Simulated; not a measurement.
**Tuning the hybrid under G0W0: LiNbO3 (R3c)**

How do the start's gap and the G0W0 gap of LiNbO3 (R3c) follow the exact-exchange fraction?

Method: G0W0 on a series of starts, plane waves, PAW.

## (1) Set-up

It takes space group R3c (No. 161, trigonal). Conventional cell: a = 5.152 Å, b = 5.152 Å, c = 13.869 Å, α = 90.00°, β = 90.00°, γ = 120.00°. Li has 6 O at 2.07 to 2.24 Å nearest. Nearest to Nb lie 6 O at 1.88 to 2.13 Å. Nearest to O lie 2 Nb at 1.88 to 2.13 Å and 2 Li at 2.07 to 2.24 Å. Farther neighbours and most contacts between anions are not listed.

The cell and positions come from the Crystallography Open Database and are kept as given unless a step says otherwise.

## (2) Start PBE

Now the one-shot GW correction: screening in the RPA, then the self-energy of the levels asked for. This step takes PAW set soft_1 files.

This step: G0W0 on PBE, plane waves, PAW; PAW set soft_1.

Input file input.yaml:

```yaml
crystal:
  lattice:
    - [2.5758, 1.4871388234, 4.623]
    - [-2.5758, 1.4871388234, 4.623]
    - [0.0, -2.9742776468, 4.623]
  atoms:
    - { symbol: Li, position: [0.2815, 0.2815, 0.2815] }
    - { symbol: Li, position: [0.7815, 0.7815, 0.7815] }
    - { symbol: Nb, position: [5.5e-05, 5.5e-05, 5.5e-05] }
    - { symbol: Nb, position: [0.500055, 0.500055, 0.500055] }
    - { symbol: O, position: [0.11231, 0.35836, 0.71959] }
    - { symbol: O, position: [0.71959, 0.11231, 0.35836] }
    - { symbol: O, position: [0.35836, 0.71959, 0.11231] }
    - { symbol: O, position: [0.21959, 0.85836, 0.61231] }
    - { symbol: O, position: [0.85836, 0.61231, 0.21959] }
    - { symbol: O, position: [0.61231, 0.21959, 0.85836] }
kpoints:
  mp_grid: { grid: [4, 4, 4] }
hamiltonian:
  xc: pbe
  pseudopotentials: { kind: paw, paw: { folder: soft_1 } }
scf:
  occupations: { method: fixed }
gw:
  n_empty_bands: 443
  ecut_chi: 150.0
  qp_bands: [v3, c3]
  qp_kpoints: band_edges
  screening: { model: contour_deformation }
```

Started as:

```sh
> dft run input.yaml --threads 3 --pin off --max-ram 92160MiB --backend cuda --events-out ev --progress --plain --runs-dir out --devices 1 --max-vram 13GiB
```

Numbers of over 12 decimals in the logs are rounded to 6 here.

Log:

```text
GPUs: using 1 of 1 available (devices: 1).
Engine: dft, x86_64-unknown-linux-gnu
Pseudopotentials: kind: paw
Pseudopotential: Li, paw, valence charge 3, recommended cutoff 420 eV (normal), soft_1/Li.paw
Pseudopotential: Nb, paw, valence charge 13, recommended cutoff 420 eV (normal), soft_1/Nb.paw
Pseudopotential: O, paw, valence charge 6, recommended cutoff 420 eV (normal), soft_1/O.paw
Functional definition: PBE
  parameter kappa = 0.804
  parameter beta = 0.066725
  exchange = pbe_x(kappa = kappa, mu = beta*pi^2/3)
  correlation = pbe_c(beta = beta)
device memory: the entry about to start is reckoned to put 2.4 GiB on a device that reports 42.7 GiB free (of which the cap on the GPU budget leaves the run 13.0 GiB)
GPU FFT provider: cuFFT
GPU libraries: cuBLAS 13.8.2, cuFFT 12.4.0, cuSOLVER 12.3.4
Crystal: 10 atoms, lattice volume = 106.252 Å³
Basis set: ecut = 420 eV, 2091 PW (Γ)
Bands: 44, of which v1, the nominal top of the filled ones, is band 34 counted from 1 (33 counted from 0)
Symmetry: 6 space group operations
Space group: R3c (ITA 161), of the structure as read, at distance tolerance 4.7e-5 Å
k-points: 13 of 64 (time reversal used)
Non-local potential: Li, projectors of the file, l = 0: 3, l = 1: 2, l = 2: 1
Non-local potential: Nb, projectors of the file, l = 0: 3, l = 1: 2, l = 2: 2, l = 3: 1
Non-local potential: O, projectors of the file, l = 0: 2, l = 1: 2, l = 2: 1
PAW form: soft (Blöchl's): semilocal exchange-correlation on the pseudo side does not see the compensation charge
PAW one-centre angular grid: Li, 110 points (default); XC on 96 Gauss nodes
PAW one-centre angular grid: Nb, 590 points (default); XC on 64 Gauss nodes
PAW one-centre angular grid: O, 110 points (default); XC on 64 Gauss nodes
Initial density: superposition of atomic densities (chi_scale 0.1, normalization cell, long waves kept (reshape's long-wave potential 0.00 eV rms))
Initial wavefunctions: pseudopotential atomic-orbital guess
GPU buffer pool allocated for 64000 grid points (all kernels)
GPU transforms: local potential and band sums: pruned to the plane-wave sphere, on 40×40×40
Functional: x = pbe(κ = 0.804, μ = 0.219515), c = pbe(β = 0.066725)
SCF iter   1: F=—  HF=-12931.266377 eV  |F-HF|=—  |Δ(HF+E_count)|=         —  Δρ=9.52e-2  dr2=9.94e0  ethr=3.10e-3  ⟨swp⟩=4.0  Hψ=2010  notcnv=0  defer=61
preconditioner: auto → Resta (q_TF=auto, 2.533 Å⁻¹)  ε∞=4.9  [insulator: Δε(μ)=4.999 eV  Ē_g=12.681 eV  n_scr=26 (ndim 8)  ℏωp=25.0 eV  f_vac=0.000  ε∞_Penn≈4.9]
SCF iter   2: F=—  HF=-12929.577406 eV  |F-HF|=—  |Δ(HF+E_count)|=    1.69e0  Δρ=4.65e-2  dr2=9.81e-1  ethr=3.10e-3  ⟨swp⟩=2.0  Hψ=1069  notcnv=0  defer=60
SCF iter   3: F=—  HF=-12929.501929 eV  |F-HF|=—  |Δ(HF+E_count)|=   7.55e-2  Δρ=2.20e-2  dr2=3.21e-1  ethr=1.44e-3  ⟨swp⟩=2.0  Hψ=791  notcnv=0  defer=96
SCF iter   4: F=—  HF=-12929.519468 eV  |F-HF|=—  |Δ(HF+E_count)|=   1.75e-2  Δρ=9.52e-3  dr2=5.87e-2  ethr=4.73e-4  ⟨swp⟩=2.0  Hψ=549  notcnv=0  defer=104
SCF iter   5: F=—  HF=-12929.528048 eV  |F-HF|=—  |Δ(HF+E_count)|=   8.58e-3  Δρ=2.18e-3  dr2=3.77e-3  ethr=8.63e-5  ⟨swp⟩=3.0  Hψ=991  notcnv=0  defer=104
SCF iter   6: F=—  HF=-12929.529167 eV  |F-HF|=—  |Δ(HF+E_count)|=   1.12e-3  Δρ=3.15e-4  dr2=1.25e-4  ethr=5.54e-6  ⟨swp⟩=2.0  Hψ=766  notcnv=0  defer=104
SCF iter   7: F=—  HF=-12929.529230 eV  |F-HF|=—  |Δ(HF+E_count)|=   6.33e-5  Δρ=4.91e-5  dr2=3.19e-6  ethr=1.84e-7  ⟨swp⟩=2.0  Hψ=793  notcnv=0  defer=50
SCF iter   8: F=—  HF=-12929.529234 eV  |F-HF|=—  |Δ(HF+E_count)|=   3.45e-6  Δρ=9.11e-6  dr2=1.05e-7  ethr=4.70e-9  ⟨swp⟩=2.2  Hψ=885  notcnv=0  defer=49
SCF iter   9: F=-12929.529234 eV  HF=-12929.529234 eV  |F-HF|=2.78e-9  |Δ(HF+E_count)|=   1.64e-7  Δρ=1.91e-6  dr2=4.01e-9  ethr=1.47e-10  ⟨swp⟩=9.2  Hψ=1875  notcnv=0
SCF 1 converged in 9 iterations: F = -12929.529234 eV  dr2 = 4.01e-9
[...]
device memory: the entry about to start is reckoned to put 3.1 GiB on a device that reports 42.7 GiB free (of which the cap on the GPU budget leaves the run 13.0 GiB)
NSCF: frozen V_eff on 13 k-points
[...]
device memory: the entry about to start is reckoned to put 6.4 GiB on a device that reports 42.7 GiB free (of which the cap on the GPU budget leaves the run 13.0 GiB)
NSCF: frozen V_eff on 13 k-points
G₀W₀ screening: q 1/13
[... further progress lines ...]
device memory: the entry about to start is reckoned to put 0.7 GiB on a device that reports 44.1 GiB free (of which the cap on the GPU budget leaves the run 13.0 GiB)
NSCF: frozen V_eff on 1 k-points
device memory: the entry about to start is reckoned to put 0.7 GiB on a device that reports 44.1 GiB free (of which the cap on the GPU budget leaves the run 13.0 GiB)
NSCF: frozen V_eff on 1 k-points
device memory: the entry about to start is reckoned to put 0.7 GiB on a device that reports 44.1 GiB free (of which the cap on the GPU budget leaves the run 13.0 GiB)
NSCF: frozen V_eff on 1 k-points
SCF converged after 9 iterations
Free energy (F): -12929.529234 eV
Harris-Foulkes:  -12929.529234 eV  (|F-HF|=2.78e-9)
Internal energy: -12929.529234 eV  (E = F + TS)
E sigma→0 (E₀):  -12929.529234 eV
Fermi energy:    7.227932 eV
--- Per-component energies (eV) ---
  E_band       = -524.419154
  E_kinetic    = 1794.698019
  E_local      = -4202.320460  (includes V_loc(G=0)·N_el)
  E_nonlocal   = 453.140253
  E_hartree    = 1466.289269
  E_xc         = -782.158574
  E_vxc        = -976.368759  (∫ρ·V_xc dr)
  E_paw        = -7185.268672  (= ΣΔE_a)
  E_vpaw       = -526.151540  (= ΣTr[D̂ρ^β])
  E_aug_tail   = 0.005261  (compensation charges beyond the density's cutoff)
  E_ewald      = -4473.914330
  E_smearing   = -0.000000  (= −TS)
  E_closure    = -0.000000  (closes the sum)
  Σ components = -12929.529234   (vs F -12929.529234, Δ=0.00e0)
--- Band table (eV; the first three rows and the last of 13) ---
  k-point 0: bands = [... 30 lower, 6.5393, 6.7578, 7.2279, 7.2279, 10.8490, 10.8490, 11.3180, 12.4303, ... 6 higher]
  k-point 1: bands = [... 30 lower, 6.7637, 6.8301, 7.0270, 7.1532, 10.8983, 11.0123, 11.4519, 12.1605, ... 6 higher]
  k-point 2: bands = [... 30 lower, 6.9386, 6.9386, 7.0139, 7.0139, 11.1552, 11.1552, 11.9774, 11.9774, ... 6 higher]
  k-point 12: bands = [... 30 lower, 6.9163, 6.9163, 6.9163, 6.9163, 11.9014, 11.9014, 12.0999, 12.0999, ... 6 higher]
--- G₀W₀: contour deformation, 6 samples at zero and on the imaginary axis and 1 off it, 64 q-points, 443 empty bands' worth ---
  eigenvalues of the whole cell's RPA ε∞ on this k-mesh (on a slab, of 1 + 4πα/V) = 4.9410, 5.1526, 5.1526; static W/v taken at q = 0 is 0.196663
  bands read: the sum over 477 bands ends inside a degenerate multiplet in 4 slots, whose members it reads at an even weight; the widest, k=2: bands 477 to 478 (counted from 1) at 1/2 each
  gw.qp_kpoints: band_edges: 13 of 13 stored k-points solved, in 1 pass; an edge of the gap read off the rows below is read off those points alone
    ik  band        ε_KS         Σx   Σc(E_QP)       V_xc       Z   E_QP_lin       E_QP  E_QP is
     0    32      6.7578   -25.9670     4.7445   -20.5814  0.7318     6.1090     6.1167  root
     0    33      7.2279   -25.7868     4.5451   -20.6816  0.7313     6.6625     6.6679  root
     0    34      7.2279   -25.7868     4.5451   -20.6816  0.7313     6.6625     6.6679  root
     0    35     10.8490   -13.7809    -4.9206   -19.6755  0.7744    11.8358    11.8230  root
     0    36     10.8490   -13.7809    -4.9206   -19.6755  0.7744    11.8358    11.8230  root
     0    37     11.3180   -14.0311    -4.9119   -19.9127  0.7668    12.3019    12.2877  root
     1    32      6.8301   -25.6584     4.5561   -20.5040  0.7307     6.2252     6.2318  root
     1    33      7.0270   -25.4550     4.5644   -20.3005  0.7290     6.4306     6.4369  root
     1    34      7.1532   -25.8241     4.5616   -20.6895  0.7309     6.5745     6.5802  root
     1    35     10.8983   -13.8518    -4.9722   -19.8021  0.7737    11.8893    11.8763  root
     1    36     11.0123   -13.7941    -4.9396   -19.7165  0.7728    12.0085    11.9951  root
     1    37     11.4519   -14.1059    -5.0581   -20.1719  0.7656    12.4755    12.4598  root
     2    32      6.9386   -25.7720     4.5813   -20.5967  0.7312     6.3384     6.3447  root
     2    33      7.0139   -25.6985     4.5967   -20.5085  0.7298     6.4142     6.4206  root
[...]
12    33      6.9163   -25.5578     4.5835   -20.3797  0.7288     6.3151     6.3217  root
    12    34      6.9163   -25.5578     4.5835   -20.3797  0.7288     6.3151     6.3217  root
    12    35     11.9014   -13.8561    -5.3476   -20.2080  0.7584    12.9234    12.9057  root
    12    36     11.9014   -13.8561    -5.3476   -20.2080  0.7584    12.9234    12.9057  root
    12    37     12.0999   -14.7308    -5.2905   -21.0986  0.7521    13.1988    13.1772  root
```

The job ended after 25 s (1 × NVIDIA H100 80GB HBM3 (shared by 6 runs) with 3 threads of AMD EPYC 7R13 (Zen 3), shared host; peak memory 1.7 GiB).

This step gave:

```yaml
bands_summed: 477
rpa_eps_infinity_on_this_mesh_eigenvalues: 4.941, 5.153, 5.153
plane_waves_in_the_screening_matrix: 453
q_points_in_the_mesh: 64
g0w0_gap_on_the_mesh: 5.153 eV
k_of_the_valence_top: 0, 0, 0
k_of_the_conduction_bottom: 0, 0.25, -0.5
starting_gap_on_the_mesh: 3.619 eV
z_at_the_valence_top: 0.7313
z_at_the_conduction_bottom: 0.7756
least_direct_g0w0_gap_on_the_computed_points: 5.155 eV
```

The gap on the mesh goes from 3.62 eV to 5.15 eV, a correction of +1.53 eV. Between the two edge states, bare exchange in place of the xc potential would open the gap by 11.05 eV, and correlation takes back 9.51 eV.

## (3) Start PBE with 35 % screened exact exchange

The share of exact exchange in the start is moved, to follow start and result together. These starts are built on PBE, whatever the semilocal base run was.

This step: G0W0 on PBE, screened, (fraction 0.35, omega 0.2078 1/A), plane waves, PAW; PAW set soft_1.

Edit input.yaml of step 2 so:

```diff
@@ -19,3 +19,6 @@
 hamiltonian:
-  xc: pbe
+  xc:
+    exchange: pbe
+    correlation: pbe
+    exx: { coeff: 0.35, omega: 0.2078 }
   pseudopotentials: { kind: paw, paw: { folder: soft_1 } }
```

Log:

```text
GPUs: using 1 of 1 available (devices: 1).
[...]
davidson cushion auto → on  (no smearing: the cushion is to keep the highest requested band from converging to the state above it; pin scf.eigensolver.cushion to override)
[...]
GPU FFT provider: cuFFT
GPU libraries: cuBLAS 13.8.2, cuFFT 12.4.0, cuSOLVER 12.3.4
Crystal: 10 atoms, lattice volume = 106.252 Å³
Basis set: ecut = 420 eV, 2091 PW (Γ)
Bands: 44, of which v1, the nominal top of the filled ones, is band 34 counted from 1 (33 counted from 0)
Symmetry: 6 space group operations
[...]
k-points: 13 of 64 (time reversal used)
[...]
GPU buffer pool allocated for 64000 grid points (all kernels)
[...]
SCF iter   1: F=—  HF=-12931.184997 eV  |F-HF|=—  |Δ(HF+E_count)|=         —  Δρ=9.50e-2  dr2=1.01e1  ethr=1.00e-1  ⟨swp⟩=4.1  Hψ=1752  notcnv=0
[...]
0    32      5.1015   -25.9882     4.0011   -22.3402  0.7861     5.4533     5.4545  root
     0    33      5.6632   -25.8454     3.9460   -22.2781  0.7847     6.0406     6.0419  root
     0    34      5.6632   -25.8454     3.9460   -22.2781  0.7847     6.0406     6.0419  root
     0    35     11.3573   -13.0142    -4.6743   -18.1893  0.8199    11.8600    11.8581  root
     0    36     11.3573   -13.0142    -4.6743   -18.1893  0.8199    11.8600    11.8581  root
     0    37     11.8706   -13.2040    -4.6665   -18.3637  0.8144    12.3659    12.3639  root
     1    32      5.2093   -25.7800     3.9378   -22.1993  0.7847     5.5652     5.5664  root
     1    33      5.4439   -25.5397     3.9543   -21.9415  0.7832     5.7988     5.8000  root
[...]
12    34      5.3040   -25.6344     3.9681   -22.0249  0.7831     5.6613     5.6626  root
    12    35     12.5665   -13.2090    -4.9356   -18.6071  0.8079    13.0310    13.0290  root
    12    36     12.5665   -13.2090    -4.9356   -18.6071  0.8079    13.0310    13.0290  root
    12    37     12.7748   -14.0693    -4.8944   -19.5052  0.8035    13.3192    13.3163  root
[key lines of the parts left out:]
Free energy (F): -12934.124627 eV
Fermi energy:    5.663158 eV
```

Wall time 92 s (1 × NVIDIA H100 80GB HBM3 (shared by 6 runs) with 3 threads); peak memory 2.1 GiB.

This step gave:

| Quantity | Value |
| --- | --- |
| bands summed | 477 |
| RPA ε∞ on this mesh (eigenvalues) | 3.585, 3.748, 3.748 |
| plane waves in the screening matrix | 453 |
| q-points in the mesh | 64 |
| G0W0 gap on the mesh | 5.812 eV |
| k of the valence top | 0, 0, 0 |
| k of the conduction bottom | 0, 0.25, -0.5 |
| starting gap on the mesh | 5.694 eV |
| Z at the valence top | 0.7847 |
| Z at the conduction bottom | 0.8207 |
| least direct G0W0 gap on the computed points | 5.816 eV |

Against the run with 4×4×4 mesh, 443 empty bands, screening to 150 eV, PAW set soft_1 files on PBE, the gap moves by +0.66 eV, while the start moved by +2.07 eV.

## (4) Start PBE with 40 % screened exact exchange

This step: G0W0 on PBE, screened, (fraction 0.4, omega 0.2078 1/A), plane waves, PAW; PAW set soft_1.

Edit input.yaml of step 3 so:

```diff
@@ -22,3 +22,3 @@
     correlation: pbe
-    exx: { coeff: 0.35, omega: 0.2078 }
+    exx: { coeff: 0.4, omega: 0.2078 }
   pseudopotentials: { kind: paw, paw: { folder: soft_1 } }
```

Log:

```text
GPUs: using 1 of 1 available (devices: 1).
[...]
GPU FFT provider: cuFFT
GPU libraries: cuBLAS 13.8.2, cuFFT 12.4.0, cuSOLVER 12.3.4
Crystal: 10 atoms, lattice volume = 106.252 Å³
Basis set: ecut = 420 eV, 2091 PW (Γ)
Bands: 44, of which v1, the nominal top of the filled ones, is band 34 counted from 1 (33 counted from 0)
Symmetry: 6 space group operations
[...]
k-points: 13 of 64 (time reversal used)
[...]
1    32      4.9681   -25.7962     3.8581   -22.4544  0.7913     5.4820     5.4844  root
     1    33      5.2069   -25.5534     3.8761   -22.1916  0.7897     5.7189     5.7213  root
[...]
12    34      5.0628   -25.6467     3.8892   -22.2758  0.7896     5.5786     5.5810  root
    12    35     12.6736   -13.1185    -4.8787   -18.3671  0.8139    13.0446    13.0435  root
    12    36     12.6736   -13.1185    -4.8787   -18.3671  0.8139    13.0446    13.0435  root
    12    37     12.8831   -13.9772    -4.8397   -19.2651  0.8096    13.3331    13.3313  root
[key lines of the parts left out:]
Free energy (F): -12934.890798 eV
Fermi energy:    5.428144 eV
```

The job ended after 86 s (1 × NVIDIA H100 80GB HBM3 (shared by 6 runs) with 3 threads; peak memory 2.1 GiB; 1.9 min of CPU time).

This step gave:

```yaml
bands_summed: 477
rpa_eps_infinity_on_this_mesh_eigenvalues: 3.455, 3.611, 3.611
plane_waves_in_the_screening_matrix: 453
g0w0_gap_on_the_mesh: 5.895 eV
k_of_the_valence_top: 0, 0, 0
k_of_the_conduction_bottom: 0, 0.25, -0.5
starting_gap_on_the_mesh: 6.017 eV
least_direct_g0w0_gap_on_the_computed_points: 5.899 eV
```

Against the run with 4×4×4 mesh, 443 empty bands, screening to 150 eV, PAW set soft_1 files on PBE with 35 % screened exact exchange, the gap moves by +0.08 eV, while the start moved by +0.32 eV.

## (5) Start PBE with 50 % screened exact exchange

This step: G0W0 on PBE, screened, (fraction 0.5, omega 0.2078 1/A), plane waves, PAW; PAW set soft_1.

Edit input.yaml of step 4 so:

```diff
@@ -22,3 +22,3 @@
     correlation: pbe
-    exx: { coeff: 0.4, omega: 0.2078 }
+    exx: { coeff: 0.5, omega: 0.2078 }
   pseudopotentials: { kind: paw, paw: { folder: soft_1 } }
```

Log:

```text
GPUs: using 1 of 1 available (devices: 1).
[...]
GPU FFT provider: cuFFT
GPU libraries: cuBLAS 13.8.2, cuFFT 12.4.0, cuSOLVER 12.3.4
Crystal: 10 atoms, lattice volume = 106.252 Å³
Basis set: ecut = 420 eV, 2091 PW (Γ)
Bands: 44, of which v1, the nominal top of the filled ones, is band 34 counted from 1 (33 counted from 0)
Symmetry: 6 space group operations
[...]
k-points: 13 of 64 (time reversal used)
[...]
1    32      4.4788   -25.8284     3.7046   -22.9736  0.8036     5.3231     5.3286  root
     1    33      4.7250   -25.5815     3.7256   -22.7027  0.8021     5.5663     5.5718  root
[...]
12    34      4.5726   -25.6720     3.7370   -22.7886  0.8020     5.4205     5.4261  root
    12    35     12.8964   -12.9389    -4.7661   -17.8797  0.8251    13.0715    13.0712  root
    12    36     12.8964   -12.9389    -4.7661   -17.8797  0.8251    13.0715    13.0712  root
    12    37     13.1084   -13.7949    -4.7312   -18.7768  0.8211    13.3595    13.3590  root
[key lines of the parts left out:]
Free energy (F): -12936.501032 eV
Fermi energy:    4.949881 eV
```

Run time: 98 s. Hardware: 1 × NVIDIA H100 80GB HBM3 (shared by 6 runs) with 3 threads; peak memory 2.2 GiB.

Numbers from this step:

* bands summed: 477
* RPA ε∞ on this mesh (eigenvalues): 3.226, 3.367, 3.367
* plane waves in the screening matrix: 453
* G0W0 gap on the mesh: 6.054 eV
* k of the valence top: 0, 0, 0
* k of the conduction bottom: 0, 0.25, -0.5
* starting gap on the mesh: 6.683 eV
* least direct G0W0 gap on the computed points: 6.057 eV

Against the run with 4×4×4 mesh, 443 empty bands, screening to 150 eV, PAW set soft_1 files on PBE with 40 % screened exact exchange, the gap moves by +0.16 eV, while the start moved by +0.67 eV.

(Continued in part 2 of 2.)

[Paths, hosts, dates, memory and timing lines, banners, echoed tables and standing remarks are left out of the program output.]

[Logs are printed without paths, hosts, clocks, repeated set-up lines and the standing remarks that a program may print on its own settings, such as how far it seeks lower states.]

[Runs of the session that timed out or met a known fault of the program may be left out.]

[Cells called generated may have been cut or substituted from an entry of the Crystallography Open Database or the Materials Project.]

[Hosts, paths, dates, database ids (printed as entryN), source tags and the programs' standing remarks are cut or masked in the printed files.]
